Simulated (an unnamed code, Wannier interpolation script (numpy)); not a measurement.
# Strain and the Hall conductivities of CuAu, part 2 of 2

How sensitive is the Hall response of CuAu to the lattice?

unnamed code; PBE, plane waves, spinors with spin–orbit coupling; Wannier interpolation.

So far, spin Hall conductivity: step 4 (Berry-phase sums) 276; step 7 (interpolation on dense meshes) 318.

## (8) Self-consistent run, the unnamed code

Level of this step: PBE plane-wave DFT on spinors with spin-orbit coupling, PAW potentials (unnamed code).

The cell is changed (volume strain -0.030, counted from the unstrained cell), and the chain is run anew.

The cell differs from the one that the last finished run ended in (a 4.426 → 4.525 Å, b 4.426 → 4.525 Å, c 4.426 → 4.525 Å, α 38.9 → 36.8°, β 38.9 → 36.8°, γ 38.9 → 36.8°).

input.yaml reads:

```yaml
crystal:
  lattice:
    - [1.42847952, 0.82473304, 4.2131762]
    - [-1.42847952, 0.82473304, 4.2131762]
    - [0.0, -1.64946607, 4.2131762]
  atoms:
    - { symbol: Cu, position: [0.5, 0.5, 0.5] }
    - { symbol: Au, position: [0.0, 0.0, 0.0] }
kpoints:
  mp_grid: { grid: [9, 9, 9] }
  band_path:
    path:
      - [0.0, 0.0, 0.0]
      - [0.5, 0.5, 0.5]
      - [0.8077877231, 0.1922122769, 0.5]
      - [0.4999999997, -0.1922122766, 0.1922122767]
      - [0.5000000003, 6.0e-10, 2.0e-10]
      - [0.0, 0.0, 0.0]
    npoints: 15
scf:
  occupations: { method: fermi_dirac, width: 0.05 }
  n_extra_bands: 16
  max_iter: 120
hamiltonian:
  xc: pbe
magnetization:
  noncollinear: true
  spin_orbit: true
output:
  write_bands: true
  eigenvalues: true
checkpoint:
  write: ck
```

Started as:

```sh
$ dft run input.yaml --threads 4 --pin off --max-ram 9216MiB --backend cpu --events-out ev --progress --plain --runs-dir out
```

Numbers of over 12 decimals in the logs are rounded to 6 here.

The program printed:

```text
[...]
Crystal: 2 atoms, lattice volume = 29.782 Å³
Basis set: ecut = 420 eV, 585 PW (Γ), FFT grids on a1−a3, a2−a3, a3
Bands: 54, of which v1, the nominal top of the filled ones, is band 38 counted from 1 (37 counted from 0)
Symmetry: 12 space group operations + 12 with time reversal
[...]
k-points: 85 of 729
[...]
k-point 0: bands = [... 34 lower, 16.8691, 16.8691, 17.0929, 17.0929, 18.2511, 18.2511, 23.3119, 23.3119, ... 12 higher]
  k-point 1: bands = [... 34 lower, 16.4058, 16.4058, 16.9140, 16.9140, 19.3790, 19.3790, 23.4831, 23.4831, ... 12 higher]
  k-point 2: bands = [... 34 lower, 16.5108, 16.5108, 16.7427, 16.7427, 20.8825, 20.8825, 24.2952, 24.2952, ... 12 higher]
  k-point 84: bands = [... 34 lower, 16.0984, 16.0984, 16.4603, 16.4603, 16.6739, 16.6739, 31.0841, 31.0841, ... 12 higher]
[key lines of the parts left out:]
SCF converged after 11 iterations
Magnetization: |M| = 0.0000 μB,  M = (+0.0000, +0.0000, +0.0000) μB
Free energy (F): -19812.328342 eV
Fermi energy:    18.618835 eV
```

Wall time 8.2 s (4 threads of Intel Xeon Platinum 8488C (Sapphire Rapids), shared host); peak memory 0.72 GiB.

Read from the output:

```yaml
fermi_energy: 18.62 eV
```

The run, held to time reversal, converged; its Fermi energy lies at 18.62 eV on this program's zero.

## (9) The Wannier set

The Wannier step is made anew for this run.

Trial orbitals: Cu 4s, Cu 4p, Cu 3d, Au 6s, Au 6p and Au 5d (36 spinor functions). The windows are counted from the Fermi energy of the run before: outer to 41.1 eV above it, frozen to 3.0 eV.

input.yaml, the sections that differ from step 8:

```yaml
kpoints:
  mp_grid: { grid: [9, 9, 9] }
checkpoint:
  read: ck
output:
  wannier:
    kmesh: [6, 6, 6]
    projections:
      - { species: Cu, l: s, shell: 4 }
      - { species: Cu, l: p, shell: 4 }
      - { species: Cu, l: d, shell: 3 }
      - { species: Au, l: s, shell: 6 }
      - { species: Au, l: p, shell: 6 }
      - { species: Au, l: d, shell: 5 }
    seedname: w
    disentanglement: { window: [8.64, 59.72], frozen_window: [8.64, 21.62] }
# crystal, scf, hamiltonian, magnetization: as in step 8
```

The program printed:

```text
[...]
Crystal: 2 atoms, lattice volume = 29.782 Å³
Basis set: ecut = 420 eV, 585 PW (Γ), FFT grids on a1−a3, a2−a3, a3
Bands: 54, of which v1, the nominal top of the filled ones, is band 38 counted from 1 (37 counted from 0)
Symmetry: 12 space group operations + 12 with time reversal
[...]
k-points: 85 of 729
[...]
k-point 0: bands = [... 34 lower, 16.8691, 16.8691, 17.0929, 17.0929, 18.2511, 18.2511, 23.3119, 23.3119, ... 12 higher]
  k-point 1: bands = [... 34 lower, 16.4057, 16.4057, 16.9140, 16.9140, 19.3790, 19.3790, 23.4831, 23.4831, ... 12 higher]
  k-point 2: bands = [... 34 lower, 16.5108, 16.5108, 16.7427, 16.7427, 20.8825, 20.8825, 24.2952, 24.2952, ... 12 higher]
  k-point 84: bands = [... 34 lower, 16.0984, 16.0984, 16.4603, 16.4603, 16.6738, 16.6738, 31.0840, 31.0840, ... 12 higher]
[key lines of the parts left out:]
SCF converged after 3 iterations
Magnetization: |M| = 0.0000 μB,  M = (+0.0000, +0.0000, +0.0000) μB
Free energy (F): -19812.328342 eV
Fermi energy:    18.618820 eV
```

Elapsed: 28 s, on 4 threads; peak memory 1.6 GiB; 83 s of CPU time.

The run wrote the overlaps, projections and energies for the next step.

## (10) Interpolation on dense meshes

The script again builds its own model from the overlaps and sums it.

berry.in reads:

```
seed = w
model = projections
fermi_energy = 18.61883
temperature = 100
threads = 4
electrons = 22
meshes = 18 18 18  36 36 36  54 54 54
reduce_mesh = true
outer_window = 8.64 57.40
frozen_window = 8.64 21.62
subspace_iterations = 15
spread_steps = 150
start = atomic
broadening = 0.2
bands_file = bands.tsv
path = 0 0 0  0.5 0.5 0.5  0.80778772 0.19221228 0.5  0.5 -0.19221228 0.19221228  0.5 6e-10 2e-10  0 0 0
check_window = 1.5
```

Started as:

```sh
$ python berry.py berry.in
```

The program printed:

```text
Wannier interpolation of Berry-phase quantities

 bands 86, functions 36, k-points 216 (6 6 6), neighbours 8
 states in the outer window: 60 to 68; frozen: 22 to 26
 subspace: Omega_I = 24.1542 A^2 after 15 iterations; least singular value of the projections 7.04e-02; spread descent 68 steps; share on the trial orbitals 0.9925
 total spread 39.3179 A^2
   n      centre (A)                     spread (A^2)
   1    0.0000    0.0000    6.3198     1.3983
   2    0.0000    0.0000    6.3198     1.3983
   3    0.0000    0.0000    6.3198     1.7545
   4    0.0000    0.0000    6.3198     1.7545
   5    0.0000    0.0000    6.3198     1.6410
   6    0.0000    0.0000    6.3198     1.6410
[...]
sums are averaged over 24 operations of the point group (12 with time reversal)
 Fermi level of the model for 22 electrons at 100 K: 18.4615 eV (-157 meV from the typed one)

 bands on the path within 1.5 eV of the Fermi level: miss against the run's own, r.m.s. 25.8 meV, largest 68 meV (222 levels)
 model ready after 45 s

 anomalous Hall conductivity at the Fermi level (S/cm)
   mesh            T = 0: yz          zx          xy    |  T: yz          zx          xy       seconds   points summed
   18   18   18          0.0         0.0         0.0  |         0.0         0.0         0.0       6.1      5832
   36   36   36          0.0         0.0         0.0  |         0.0         0.0         0.0       6.9      6912
   54   54   54          0.0         0.0         0.0  |         0.0         0.0         0.0      18.1     18360
 mesh 18 18 18: spin Hall z:xy x:yz y:zx     284.1     274.9     265.2; orbital    -627.7    -795.7    -740.6; Nernst   0.000   0.000   0.000
 mesh 36 36 36: spin Hall z:xy x:yz y:zx     280.1     294.5     286.5; orbital    -642.0    -820.6    -763.9; Nernst   0.000   0.000   0.000
 mesh 54 54 54: spin Hall z:xy x:yz y:zx     280.9     296.1     287.6; orbital    -637.6    -808.6    -753.3; Nernst   0.000   0.000   0.000
 largest part removed by the averaging on the shifted mesh 18 18 18 (noise of model and mesh): ahc 0, shc 11, ohc 17

 at the Fermi level, T = 100 K: states below 22.003, density of states 0.706 /eV a cell
[...]
plasma energies xx yy zz (eV):    8.351    8.351    8.429
[...]
spin Hall conductivity ((hbar/e) S/cm); rows current, columns field
   x         6.6        0.0        0.0
             0.0       -6.6      296.1
             0.0     -287.6        0.0
   y         0.0       -6.6     -296.1
            -6.6        0.0        0.0
           287.6        0.0        0.0
   z         0.0      280.9        0.0
          -280.9        0.0        0.0
             0.0        0.0        0.0
 orbital (atom-centred) Hall conductivity ((hbar/e) S/cm); rows current, columns field
   x        -8.3        0.0        0.0
             0.0        8.3     -808.6
             0.0      753.3        0.0
   y         0.0        8.3      808.6
             8.3        0.0        0.0
          -753.3        0.0        0.0
   z         0.0     -637.6        0.0
           637.6        0.0        0.0
             0.0        0.0        0.0
[...]
done after 77 s
```

It took 77 s on 4 threads; peak memory 0.98 GiB.

Counting electrons on the dense mesh moves the Fermi energy by -157 meV from the typed one; the mesh and smearing of the self-consistent run and the miss of the model all enter. All sums of the script use the moved value.

The model follows the run's bands within 1.5 eV of the Fermi energy to 26 meV r.m.s. and 68 meV at worst, inside the 50 and 400 meV that were set as limits.

On the meshes from coarse to fine the spin Hall component z:xy at 100 K reads 284, 280 and 281 (hbar/e) S/cm. The last step changes it by under 1 %, so at the Fermi energy the sum has settled for this model.

## (11) The runs together

| run | spin Hall conductivity ((hbar/e) S/cm) | miss along the path near the Fermi energy, r.m.s. (eV) | core-minutes |
| --- | --- | --- | --- |
| unstrained | 276 | 0.0216 | 8.7 |
| axial strain -0.040 | 318 | 0.0172 | 8.6 |
| volume strain -0.030 | 281 | 0.0258 | 7.5 |

The runs together, line x:yz. Table of spin Hall conductivity, x:yz by shift of the Fermi energy, zero at the neutral filling; values in (hbar/e) S/cm:

```csv
shift of the Fermi energy (eV),unstrained,axial strain -0.040,volume strain -0.030
-1.50,1643,1408,1441
-1.40,1121,985,1061
-1.30,862,799,845
-1.20,712,679,709
-1.10,612,588,613
-1.00,558,525,563
-0.90,519,489,526
-0.80,490,463,498
-0.65,453,433,462
-0.55,425,412,434
-0.45,408,395,415
-0.35,382,378,389
-0.25,363,356,369
-0.15,337,331,340
-0.05,308,292,309
0.00,294,274,296
0.05,280,256,282
0.15,243,230,246
0.25,214,201,218
0.35,195,180,200
0.45,166,158,172
0.55,148,140,151
0.65,135,134,140
0.80,115,133,118
0.90,107,162,108
1.00,116,193,109
1.10,127,218,112
1.20,144,236,124
1.30,174,248,152
1.40,191,245,168
1.50,196,243,186
```

The three components z:xy, x:yz and y:zx, in (ħ/e) S/cm:

```csv
run,z:xy,x:yz,y:zx
unstrained,276,294,287
axial strain -0.040,318,274,267
volume strain -0.030,281,296,288
```

## (12) Outcome

```json
{
  "spin Hall conductivity z:xy, unstrained": "276 (hbar/e) S/cm",
  "spin Hall conductivity z:xy, axial strain -0.040": "318 (hbar/e) S/cm",
  "spin Hall conductivity z:xy, volume strain -0.030": "281 (hbar/e) S/cm"
}
```

What this shows: The component that moves most, z:xy, spans 276 to 318 (ħ/e) S/cm over the 3 runs whose values stand. Atoms moved with the cell and were not relaxed. The key l_leaves_out is set in some of the runs alone, so the orbital Hall values in their logs rest on different operators. Axial strain changes the main axis by the stated share at fixed volume. Only the intrinsic part is computed; wherever there are carriers, scattering adds side-jump and skew parts of either sign. The cell comes from a database of computed structures and need not be a phase that has been made.

[Logs and program files are shortened in this print: banners, set-up blocks, solver, clock and traceback lines can be left out without a mark of their own.]

[Logs are printed without paths, hosts, clocks, repeated set-up lines and the standing remarks that a program may print on its own settings, such as how far it seeks lower states.]

[Hosts, paths, dates, database ids (printed as entryN), source tags and the programs' standing remarks are cut or masked in the printed files.]

[Where a cell is said to come from a database of computed structures, the database is the Materials Project.]

[Lattice constants of own cells that a recipe calls measured were typed without a cited source.]
